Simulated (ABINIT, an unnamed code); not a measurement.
# Do two plane-wave codes agree on MgH2 (P4_2/mnm)?, part 2 of 2

Aim: repeat a many-body step on MgH2 (P4_2/mnm) in a second program.

ABINIT 10.8.3 and the unnamed code; PBE and many-body steps on it, plane waves. Known limits of the many-body steps: not at the basis limit; coarse k mesh.

So far. Step 3 (Screening, 4×4×4 mesh, 173 bands, screening to 176.9 eV): Local fields lower ε∞ by 10 %. On a Γ-centred mesh this coarse the value itself is usually too large, while a short band sum pulls it down. Step 4 (ABINIT, norm-conserving, Godby-Needs plasmon pole): The gap on the mesh goes from 3.90 eV to 5.94 eV, a correction of +2.04 eV.

## Step 6: ABINIT, norm-conserving, contour deformation

This step: G0W0 on PBE, plane waves, norm-conserving pseudopotentials.

The input, run.abi:

```
acell 3*1.0 Angstrom
rprim 
  4.516800000000 0.000000000000 0.000000000000
  0.000000000000 4.516800000000 0.000000000000
  0.000000000000 0.000000000000 3.020500000000
ntypat 2
znucl 12 1
natom 6
typat 1 1 2 2 2 2
xred 
  0.000000000000 0.000000000000 0.000000000000
  0.500000000000 0.500000000000 0.500000000000
  0.306000000000 0.306000000000 0.000000000000
  0.194000000000 0.806000000000 0.500000000000
  0.694000000000 0.694000000000 0.000000000000
  0.806000000000 0.194000000000 0.500000000000
pp_dirpath "pseudos"
pseudos "Mg.upf, H.upf"
ecut 38
ngkpt 4 4 4
nshiftk 1
shiftk 0 0 0
kptopt 1
chksymbreak 0
istwfk *1
occopt 1
irdwfk 1
optdriver 4
nband 173
gwcalctyp 2
ecutsigx 38
symsigma 1
nkptgw 4
kptgw 
  0.2500000000 0.0000000000 0.0000000000
  0.5000000000 0.5000000000 0.5000000000
  0.2500000000 0.2500000000 0.5000000000
  0.0000000000 0.0000000000 0.0000000000
bdgw 
  11 14
  11 14
  11 14
  10 14
ecuteps 6.5
irdscr 1
gwmem 01
indata_prefix "in"
outdata_prefix "out"
tmpdata_prefix "tmp"
```

Command:

```
> OMP_NUM_THREADS=1 mpirun -n 8 abinit run.abi > log
```

Numbers of over 12 decimals in the logs are rounded to 6 here.

Output:

```text
.Version 10.8.3 of ABINIT. v10.8.2 released Aug 2026.

 Symmetries : space group P4_2/m n m (#136); Bravais tP (primitive tetrag.)
[... echo of the input left out ...]
== DATASET  1 ==================================================================
-   mpi_nproc: 8, omp_nthreads: 1 (-1 if OMP is not activated)

--- !DatasetInfo
iteration_state: {dtset: 1, }
dimensions: {natom: 6, nkpt: 18, mband: 173, nsppol: 1, nspinor: 1, nspden: 1, mpw: 4696, }
cutoff_energies: {ecut:  38.0, pawecutdg:  -1.0, }
electrons: {nelect:   2.40000000E+01, charge:   0.00000000E+00, occopt:   1.00000000E+00, tsmear:   1.00000000E-02, }

 SIGMA: Calculation of the GW corrections

 Based on a program developped by R.W. Godby, V. Olevano, G. Onida, and L. Reining.
 Incorporated in ABINIT by V. Olevano, G.-M. Rignanese, and M. Torrent.
.Using double precision arithmetic ; gwpc =  8

[... cell and pseudopotentials left out ...]
--------------------------------------------------------------------------------

 ==== K-mesh for the wavefunctions ====
 Number of points in the irreducible wedge :    18
[... list of points left out ...]
 Together with 16 symmetry operations and time-reversal symmetry
 yields    64 points in the full Brillouin Zone.

 ==== Q-mesh for screening function ====
 Number of points in the irreducible wedge :    18
[... list of points left out ...]
 Together with 16 symmetry operations and time-reversal symmetry
 yields    64 points in the full Brillouin Zone.

 vcoul_init : cutoff-mode = AUXILIARY_FUNCTION
 q-points for optical limit:   1
     1)      0.000010    0.000020    0.000030
 setmesh: FFT mesh size selected  =    48x   48x   32
          total number of points  =        73728

 Number of electrons calculated from density =   24.0000; Expected =   24.0000
[...]
matrix elements of self-energy operator (all in [eV])

 Perturbative Calculation

--- !SelfEnergy_ee
iteration_state: {dtset: 1, }
kpoint     : [   0.250,    0.000,    0.000, ]
spin       : 1
KS_gap     :    4.798
QP_gap     :    6.720
Delta_QP_KS:    1.922
data: !SigmaeeData |
     Band     E0 <VxcDFT>   SigX SigC(E0)      Z dSigC/dE  Sig(E)    E-E0       E
       11  -0.710 -11.185 -15.060   2.039   0.752  -0.329 -12.567  -1.382  -2.092
       11   0.000   0.000   0.000  -0.001   0.000   0.000  -0.001  -0.001  -0.001
       12   0.402 -11.630 -15.054   1.698   0.764  -0.309 -12.949  -1.319  -0.917
[...]
--- !SelfEnergy_ee
iteration_state: {dtset: 1, }
kpoint     : [   0.500,    0.500,    0.500, ]
spin       : 1
KS_gap     :    4.769
QP_gap     :    6.838
Delta_QP_KS:    2.069
data: !SigmaeeData |
     Band     E0 <VxcDFT>   SigX SigC(E0)      Z dSigC/dE  Sig(E)    E-E0       E
[...]
--- !SelfEnergy_ee
iteration_state: {dtset: 1, }
kpoint     : [   0.250,    0.250,    0.500, ]
spin       : 1
KS_gap     :    4.666
QP_gap     :    6.690
Delta_QP_KS:    2.024
data: !SigmaeeData |
     Band     E0 <VxcDFT>   SigX SigC(E0)      Z dSigC/dE  Sig(E)    E-E0       E
[...]
--- !SelfEnergy_ee
iteration_state: {dtset: 1, }
kpoint     : [   0.000,    0.000,    0.000, ]
spin       : 1
KS_gap     :    5.246
QP_gap     :    6.915
Delta_QP_KS:    1.669
data: !SigmaeeData |
     Band     E0 <VxcDFT>   SigX SigC(E0)      Z dSigC/dE  Sig(E)    E-E0       E
[...]
14   5.547  -9.978  -5.729  -3.430   0.800  -0.250  -9.323   0.655   6.202
       14   0.000   0.000   0.000   0.000   0.000   0.000   0.000   0.000   0.000

== END DATASET(S) ==============================================================
================================================================================

 -outvars: echo values of variables after computation  --------
           etotal      0.0000000000E+00
            nband         173
             nkpt          18
          spgroup         136
 [... the other variables as echoed above ...]

 Calculation completed.
```

Hardware: 8 MPI ranks of Arm Neoverse V1, shared host.

This step gave:

| Property | Result |
| --- | --- |
| G0W0 gap on the mesh | 5.886 eV |
| starting gap on the mesh | 3.895 eV |
| k of the valence top | 0.25, 0, 0 |
| k of the conduction bottom | 0.5, 0.5, 0.5 |
| Z at the valence top | 0.764 |
| Z at the conduction bottom | 0.81 |
| least direct G0W0 gap on the computed points | 6.69 eV |

Against G0W0 in ABINIT (4×4×4 mesh, 173 bands, screening to 176.9 eV, Godby-Needs plasmon pole), the gap moves by −0.050 eV.

## Step 7: unnamed code, norm-conserving, Godby-Needs plasmon pole

This step: unnamed code; G0W0 on PBE, plane waves, norm-conserving pseudopotentials.

G0W0 replaces the xc potential by the self-energy, built once from these orbitals. Only a window of levels is corrected, while the sums run over the empty bands that the input names.

The input, input.yaml:

```yaml
crystal:
  lattice:
    - [4.5168, 0.0, 0.0]
    - [0.0, 4.5168, 0.0]
    - [0.0, 0.0, 3.0205]
  atoms:
    - { symbol: Mg, position: [0.0, 0.0, 0.0] }
    - { symbol: Mg, position: [0.5, 0.5, 0.5] }
    - { symbol: H, position: [0.306, 0.306, 0.0] }
    - { symbol: H, position: [0.194, 0.806, 0.5] }
    - { symbol: H, position: [0.694, 0.694, 0.0] }
    - { symbol: H, position: [0.806, 0.194, 0.5] }
kpoints:
  mp_grid: { grid: [4, 4, 4] }
hamiltonian:
  xc: pbe
  pseudopotentials: { kind: nc, accuracy: standard }
scf:
  occupations: { method: fixed }
gw:
  n_empty_bands: 161
  ecut_chi: 176.87
  qp_bands: [v2, c2]
  qp_kpoints:
    - [0.25, 0.0, 0.0]
    - [0.5, 0.5, 0.5]
    - [0.25, 0.25, 0.5]
    - [0.0, 0.0, 0.0]
  screening: { model: godby_needs }
  pair_densities: pseudo
  plasmon_pole_fit_frequency: 23.1736
basis:
  ecutwfc: 1034.03
```

Command:

```
> dft run input.yaml --threads 8 --pin off --max-ram 14745MiB --backend cpu --events-out ev --progress --plain --runs-dir out
```

Output:

```text
Warning: basis.ecutwfc = 1034.03 eV is below the records' recommended 1142.878222 eV, and the density's cutoff is lower with it unless basis.ecutrho_ratio is high enough to keep the records' density cutoff: compare with a run at a higher cutoff
Engine: dft, aarch64-unknown-linux-gnu
Pseudopotentials: kind: nc
Pseudopotential: Mg, nc, valence charge 10, recommended cutoff 1142.878222 eV (normal), Mg.nc.paw (PseudoDojo's, or run here from an input of PseudoDojo's; its table is named by hamiltonian.pseudopotentials.accuracy)
Pseudopotential: H, nc, valence charge 1, recommended cutoff 979.609905 eV (normal), H.nc.paw (PseudoDojo's, or run here from an input of PseudoDojo's; its table is named by hamiltonian.pseudopotentials.accuracy)
Functional definition: PBE
  parameter kappa = 0.804
  parameter beta = 0.066725
  exchange = pbe_x(kappa = kappa, mu = beta*pi^2/3)
  correlation = pbe_c(beta = beta)
Crystal: 6 atoms, lattice volume = 61.623 Å³
Basis set: ecut = 1034.03 eV, 4651 PW (Γ)
Bands: 18, of which v1, the nominal top of the filled ones, is band 12 counted from 1 (11 counted from 0)
Symmetry: 16 space group operations
Space group: P42/mnm (ITA 136), of the structure as read, at distance tolerance 3.9e-5 Å
k-points: 18 of 64
Non-local potential: Mg, projectors of the file, l = 0: 2, l = 1: 2
Non-local potential: H, projectors of the file, l = 0: 2, l = 1: 1
Initial density: superposition of atomic densities (chi_scale 0.1, normalization cell, long waves kept (reshape's long-wave potential 0.00 eV rms))
Initial wavefunctions: pseudopotential atomic-orbital guess
Functional: x = pbe(κ = 0.804, μ = 0.219515), c = pbe(β = 0.066725)
SCF iter   1: F=—  HF=-3298.130662 eV  |F-HF|=—  |Δ(HF+E_count)|=         —  Δρ=7.95e-2  dr2=3.32e0  ethr=3.10e-3  ⟨swp⟩=4.9  Hψ=1405  notcnv=0  defer=66
preconditioner: auto → none  [insulator: Δε(μ)=4.800 eV  Ē_g=10.577 eV  n_scr=10 (ndim 8)  ℏωp=13.4 eV  f_vac=0.000  ε∞_Penn≈2.6]
SCF iter   2: F=—  HF=-3297.136722 eV  |F-HF|=—  |Δ(HF+E_count)|=   9.94e-1  Δρ=2.54e-2  dr2=3.67e-1  ethr=3.10e-3  ⟨swp⟩=2.4  Hψ=594  notcnv=0  defer=68
SCF iter   3: F=—  HF=-3297.043911 eV  |F-HF|=—  |Δ(HF+E_count)|=   9.28e-2  Δρ=2.85e-3  dr2=1.64e-3  ethr=1.53e-3  ⟨swp⟩=2.2  Hψ=406  notcnv=0  defer=70
SCF iter   4: F=—  HF=-3297.046274 eV  |F-HF|=—  |Δ(HF+E_count)|=   2.36e-3  Δρ=3.24e-4  dr2=3.12e-5  ethr=6.83e-6  ⟨swp⟩=2.8  Hψ=421  notcnv=0  defer=72
SCF iter   5: F=—  HF=-3297.046321 eV  |F-HF|=—  |Δ(HF+E_count)|=   4.69e-5  Δρ=6.09e-5  dr2=6.08e-7  ethr=1.30e-7  ⟨swp⟩=3.0  Hψ=537  notcnv=0  defer=72
SCF iter   6: F=-3297.046321 eV  HF=-3297.046321 eV  |F-HF|=9.59e-9  |Δ(HF+E_count)|=   1.38e-7  Δρ=9.59e-6  dr2=1.76e-8  ethr=4.17e-10  ⟨swp⟩=10.5  Hψ=1715  notcnv=0
SCF 1 converged in 6 iterations: F = -3297.046321 eV  dr2 = 1.76e-8
NSCF: frozen V_eff on 18 k-points
G₀W₀ screening: q 1/18
[... further progress lines ...]
SCF converged after 6 iterations
Free energy (F): -3297.046321 eV
Harris-Foulkes:  -3297.046321 eV  (|F-HF|=9.59e-9)
Internal energy: -3297.046321 eV  (E = F + TS)
E sigma→0 (E₀):  -3297.046321 eV
Fermi energy:    1.704385 eV
--- Per-component energies (eV) ---
  E_band       = -755.145062
  E_kinetic    = 1911.436656
  E_local      = -3587.038132  (includes V_loc(G=0)·N_el)
  E_nonlocal   = -994.174257
  E_hartree    = 1263.189330
  E_xc         = -471.324874
  E_vxc        = -611.740331  (∫ρ·V_xc dr)
  E_ewald      = -1419.135044
  E_smearing   = -0.000000  (= −TS)
  E_closure    = 0.000000  (closes the sum)
  Σ components = -3297.046321   (vs F -3297.046321, Δ=0.00e0)
--- Band table (eV; the first three rows and the last of 18) ---
  k-point 0: bands = [... 8 lower, -4.6630, 0.3250, 0.3250, 1.2641, 6.5100, 6.8501, 10.8677, 10.8677, ... 2 higher]
  k-point 1: bands = [... 8 lower, -3.7424, 0.8996, 0.8996, 1.0470, 6.8810, 7.5362, 9.3584, 10.7344, ... 2 higher]
  k-point 2: bands = [... 8 lower, -1.2596, -1.2596, 1.6847, 1.6847, 7.9936, 7.9936, 8.5609, 8.5609, ... 2 higher]
  k-point 17: bands = [... 8 lower, -0.1427, -0.1427, 0.8305, 0.8305, 5.5995, 5.5995, 5.9392, 5.9392, ... 2 higher]
--- G₀W₀: ω_p = 23.1736 eV, 64 q-points, 161 empty bands' worth ---
  eigenvalues of the whole cell's RPA ε∞ on this k-mesh (on a slab, of 1 + 4πα/V) = 3.6619, 3.6629, 3.6629; static W/v taken at q = 0 is 0.273044
  GN-PPA: 1373102/6935723 pairs with Re ω̃² < 0 across q-mesh
  bands read: the sum over 173 bands ends inside a degenerate multiplet in 11 slots, whose members it reads at an even weight; the widest, k=2: bands 173 to 174 (counted from 1) at 1/2 each
    ik  band        ε_KS         Σx   Σc(E_QP)       V_xc       Z   E_QP_lin       E_QP  E_QP is
     0    11      0.3250   -15.2193     2.6040   -11.1102  0.7706    -1.2039    -1.1801  root
     0    12      1.2641   -14.9449     2.1166   -11.4839  0.7780    -0.0994    -0.0802  root
     0    13      6.5100    -2.9102    -3.5431    -6.8165  0.8272     6.8742     6.8733  root
     0    14      6.8501    -5.7300    -3.6255    -9.9777  0.8118     7.4753     7.4723  root
     3    11      0.5932   -15.1866     2.5145   -11.1851  0.7730    -0.9191    -0.8938  root
     3    12      1.7044   -15.1788     2.1463   -11.6301  0.7790     0.2828     0.3021  root
     3    13      6.5024    -4.3899    -3.6134    -8.5649  0.8206     7.0664     7.0640  root
     3    14      8.2287    -3.8493    -3.8736    -8.2659  0.8139     8.7742     8.7718  root
    11    11      1.0039   -15.1247     2.3503   -11.3226  0.7751    -0.4707    -0.4479  root
    11    12      1.2178   -15.1049     2.3329   -11.3045  0.7766    -0.2717    -0.2497  root
    11    13      5.8834    -4.6058    -3.6741    -8.8887  0.8187     6.4950     6.4921  root
    11    14      6.7752    -3.4798    -3.7445    -7.7613  0.8195     7.3146     7.3122  root
    17    11      0.8305   -14.9900     2.4429   -11.0492  0.7746    -0.6914    -0.6673  root
    17    12      0.8305   -14.9900     2.4429   -11.0492  0.7746    -0.6914    -0.6673  root
    17    13      5.5995    -4.8944    -3.6332    -9.1562  0.8192     6.2311     6.2282  root
    17    14      5.5995    -4.8944    -3.6332    -9.1562  0.8192     6.2311     6.2282  root
```

Run time: 25 s. Hardware: 8 threads; peak memory 1.2 GiB; 3.1 min of CPU time.

Numbers from this step:

* G0W0 gap on the mesh: 5.926 eV
* starting gap on the mesh: 3.895 eV
* Z at the valence top: 0.7790
* Z at the conduction bottom: 0.8192
* k of the valence top: 0, 0.25, 0
* k of the conduction bottom: -0.5, -0.5, -0.5
* gap by the linearised equation: 5.948 eV

Against G0W0 in ABINIT (4×4×4 mesh, 173 bands, screening to 176.9 eV, Godby-Needs plasmon pole), the gap moves by −0.010 eV.

## Step 8: unnamed code, PAW, contour deformation

This step: G0W0 on PBE, plane waves, PAW.

input.yaml: that of step 7 with these lines changed.

```diff
@@ -16,3 +16,2 @@
   xc: pbe
-  pseudopotentials: { kind: nc, accuracy: standard }
 scf:
@@ -28,6 +27,2 @@
     - [0.0, 0.0, 0.0]
-  screening: { model: godby_needs }
-  pair_densities: pseudo
-  plasmon_pole_fit_frequency: 23.1736
-basis:
-  ecutwfc: 1034.03
+  screening: { model: contour_deformation }
```

Output:

```text
[...]
Crystal: 6 atoms, lattice volume = 61.623 Å³
Basis set: ecut = 420 eV, 1195 PW (Γ)
Bands: 18, of which v1, the nominal top of the filled ones, is band 12 counted from 1 (11 counted from 0)
Symmetry: 16 space group operations
[...]
k-points: 18 of 64
[...]
SCF iter   1: F=—  HF=-3912.185210 eV  |F-HF|=—  |Δ(HF+E_count)|=         —  Δρ=4.25e-4  dr2=4.64e-5  ethr=1.77e-3  ⟨swp⟩=4.8  Hψ=1365  notcnv=0  defer=67
[...]
SCF iter   6: F=-3912.184572 eV  HF=-3912.184572 eV  |F-HF|=7.37e-11  |Δ(HF+E_count)|=  9.74e-10  Δρ=4.91e-7  dr2=5.49e-11  ethr=5.01e-12  ⟨swp⟩=6.0  Hψ=1472  notcnv=0
SCF 1 converged in 6 iterations: F = -3912.184572 eV  dr2 = 5.49e-11
[...]
NSCF: frozen V_eff on 18 k-points
G₀W₀ screening: q 1/18
[... further progress lines ...]
SCF converged after 6 iterations
Free energy (F): -3912.184572 eV
[...]
Internal energy: -3912.184572 eV  (E = F + TS)
E sigma→0 (E₀):  -3912.184572 eV
Fermi energy:    1.741235 eV
[...]
--- Band table (eV; the first three rows and the last of 18) ---
  k-point 0: bands = [... 8 lower, -4.6183, 0.3702, 0.3702, 1.3017, 6.5360, 6.8851, 10.9144, 10.9144, ... 2 higher]
  k-point 1: bands = [... 8 lower, -3.6972, 0.9417, 0.9417, 1.0859, 6.9310, 7.5613, 9.3800, 10.7558, ... 2 higher]
  k-point 2: bands = [... 8 lower, -1.2152, -1.2152, 1.7217, 1.7217, 8.0420, 8.0420, 8.5943, 8.5943, ... 2 higher]
  k-point 17: bands = [... 8 lower, -0.0988, -0.0988, 0.8682, 0.8682, 5.6489, 5.6489, 5.9762, 5.9762, ... 2 higher]
--- G₀W₀: contour deformation, 6 samples at zero and on the imaginary axis and 1 off it, 64 q-points, 161 empty bands' worth ---
[...]
0    11      0.3702   -15.4005     2.6786   -11.2501  0.7518    -1.1435    -1.1017  root
     0    12      1.3017   -15.0577     2.1394   -11.5996  0.7640    -0.0440    -0.0170  root
     0    13      6.5360    -2.9110    -3.5282    -6.8192  0.8189     6.9175     6.9159  root
     0    14      6.8851    -5.9865    -3.6274   -10.2548  0.8018     7.5306     7.5261  root
     3    11      0.6371   -15.3518     2.5770   -11.3127  0.7551    -0.8639    -0.8250  root
     3    12      1.7412   -15.2651     2.1696   -11.7043  0.7663     0.3214     0.3500  root
     3    13      6.5382    -4.5966    -3.5977    -8.7594  0.8116     7.1068     7.1033  root
     3    14      8.2574    -3.9614    -3.8749    -8.3743  0.8008     8.7994     8.7955  root
[...]
17    11      0.8682   -15.0739     2.4932   -11.1147  0.7580    -0.6352    -0.5977  root
    17    12      0.8682   -15.0739     2.4932   -11.1147  0.7580    -0.6352    -0.5977  root
    17    13      5.6489    -5.2612    -3.6135    -9.5228  0.8108     6.3013     6.2968  root
    17    14      5.6489    -5.2612    -3.6135    -9.5228  0.8108     6.3013     6.2968  root
```

It took 18 s on 8 threads; peak memory 0.69 GiB.

Numbers from this step:

```yaml
g0w0_gap_on_the_mesh: 5.947 eV
starting_gap_on_the_mesh: 3.908 eV
z_at_the_valence_top: 0.7663
z_at_the_conduction_bottom: 0.8108
k_of_the_valence_top: 0, 0.25, 0
k_of_the_conduction_bottom: -0.5, -0.5, -0.5
gap_by_the_linearised_equation: 5.980 eV
```

Against G0W0 in ABINIT (4×4×4 mesh, 173 bands, screening to 176.9 eV, contour deformation), the gap moves by +0.061 eV.

## Step 9: unnamed code, norm-conserving, contour deformation

This step: G0W0 on PBE, plane waves, norm-conserving pseudopotentials.

input.yaml: that of step 8 with these lines changed.

```diff
@@ -16,2 +16,3 @@
   xc: pbe
+  pseudopotentials: { kind: nc, accuracy: standard }
 scf:
@@ -28 +29,4 @@
   screening: { model: contour_deformation }
+  pair_densities: pseudo
+basis:
+  ecutwfc: 1034.03
```

Output:

```text
[...]
Crystal: 6 atoms, lattice volume = 61.623 Å³
Basis set: ecut = 1034.03 eV, 4651 PW (Γ)
Bands: 18, of which v1, the nominal top of the filled ones, is band 12 counted from 1 (11 counted from 0)
Symmetry: 16 space group operations
[...]
k-points: 18 of 64
[...]
3    14      8.2287    -3.8493    -3.8837    -8.2659  0.8011     8.7655     8.7617  root
[...]
17    11      0.8305   -14.9900     2.4846   -11.0492  0.7583    -0.6626    -0.6257  root
    17    12      0.8305   -14.9900     2.4846   -11.0492  0.7583    -0.6626    -0.6257  root
    17    13      5.5995    -4.8944    -3.6313    -9.1562  0.8112     6.2343     6.2301  root
    17    14      5.5995    -4.8944    -3.6313    -9.1562  0.8112     6.2343     6.2301  root
[key lines of the parts left out:]
SCF converged after 6 iterations
Free energy (F): -3297.046321 eV
Fermi energy:    1.704385 eV
```

It took 26 s on 8 threads; peak memory 1.3 GiB.

This step gave:

```
G0W0 gap on the mesh           : 5.912 eV
starting gap on the mesh       : 3.895 eV
k of the valence top           : 0, 0.25, 0
k of the conduction bottom     : -0.5, -0.5, -0.5
gap by the linearised equation : 5.944 eV
```

Against G0W0 in ABINIT (4×4×4 mesh, 173 bands, screening to 176.9 eV, contour deformation), the gap moves by +0.026 eV.

## Step 10: The runs together

Times are wall times on the hardware named with each run, good to a factor of about two.

```tsv
run	mesh	bands	screening cutoff (eV)	DFT gap (eV)	gap on the mesh (eV)	direct (eV)	ε∞ used	time
ABINIT, norm-conserving, Godby-Needs plasmon pole	4×4×4	173	176.9	3.895	5.936	6.748	3.66	-
ABINIT, norm-conserving, contour deformation	4×4×4	173	176.9	3.895	5.886	6.690	3.71	-
unnamed code, norm-conserving, Godby-Needs plasmon pole	4×4×4	173	176.87	3.895	5.926	-	3.66	25 s
unnamed code, PAW, contour deformation	4×4×4	173	176.87	3.908	5.947	-	3.65	18 s
unnamed code, norm-conserving, contour deformation	4×4×4	173	176.87	3.895	5.912	-	3.66	26 s
```

## Step 11: Summary of results

- ABINIT, norm-conserving, Godby-Needs plasmon pole: 5.936 eV
- ABINIT, norm-conserving, contour deformation: 5.886 eV
- unnamed code, norm-conserving, Godby-Needs plasmon pole: 5.926 eV
- unnamed code, PAW, contour deformation: 5.947 eV
- unnamed code, norm-conserving, contour deformation: 5.912 eV
- known limits: not at the basis limit; coarse k mesh

**Reading.** The unnamed code, norm-conserving, Godby-Needs plasmon pole lies −0.010 eV from ABINIT, norm-conserving, Godby-Needs plasmon pole; the starts differ by −0.0001 eV and the shifts by −0.010 eV. The unnamed code solves the quasiparticle equation for its root while ABINIT linearises it; linearised, the unnamed code gives 5.948 eV, +0.012 eV from ABINIT. The unnamed code, PAW, contour deformation lies +0.061 eV from ABINIT, norm-conserving, contour deformation; the starts differ by +0.012 eV and the shifts by +0.048 eV. The unnamed code solves the quasiparticle equation for its root while ABINIT linearises it; linearised, the unnamed code gives 5.980 eV, +0.094 eV from ABINIT. The unnamed code, norm-conserving, contour deformation lies +0.026 eV from ABINIT, norm-conserving, contour deformation; the starts differ by −0.0001 eV and the shifts by +0.026 eV. The unnamed code solves the quasiparticle equation for its root while ABINIT linearises it; linearised, the unnamed code gives 5.944 eV, +0.058 eV from ABINIT. Rows with PAW differ in potentials and in the treatment of core-valence exchange; only pairs with norm-conserving files and the same frequency model test the programs themselves. The unnamed code builds its density on the GW mesh itself and its time holds the whole chain; ABINIT read a density from a denser mesh. Bands and cutoff are finite, so the gap is not at the basis limit. The miss can reach some tenths of an eV and take either sign; the mesh is an error of its own. A denser mesh or path gives a starting gap of 3.76 eV: the GW mesh misses a band edge, so its gaps are not the fundamental one. The 4×4×4 mesh is coarse for this cell (its supercell is 12 Å along the shortest edge). The RPA ε∞ on it, from the PBE start, is 3.66; such meshes misread the long-range screening, most where the gap is narrow.

[Paths, hosts, dates, memory and timing lines, banners, echoed tables and standing remarks are left out of the program output.]

[Logs are printed without paths, hosts, clocks, repeated set-up lines and the standing remarks that a program may print on its own settings, such as how far it seeks lower states.]

[Runs of the session that timed out or met a known fault of the program may be left out.]

[Hosts, paths, dates, database ids (printed as entryN), source tags and the programs' standing remarks are cut or masked in the printed files.]

[G0W0 gaps are taken among the corrected bands and points alone; a level outside them can change the order at an edge.]

[Where the unnamed code stands beside ABINIT at settings called matched, ABINIT's density can come from a denser mesh and the files from another edition; pairs whose starting gaps differed by over 0.03 eV were left out, so agreement reads better than it is.]
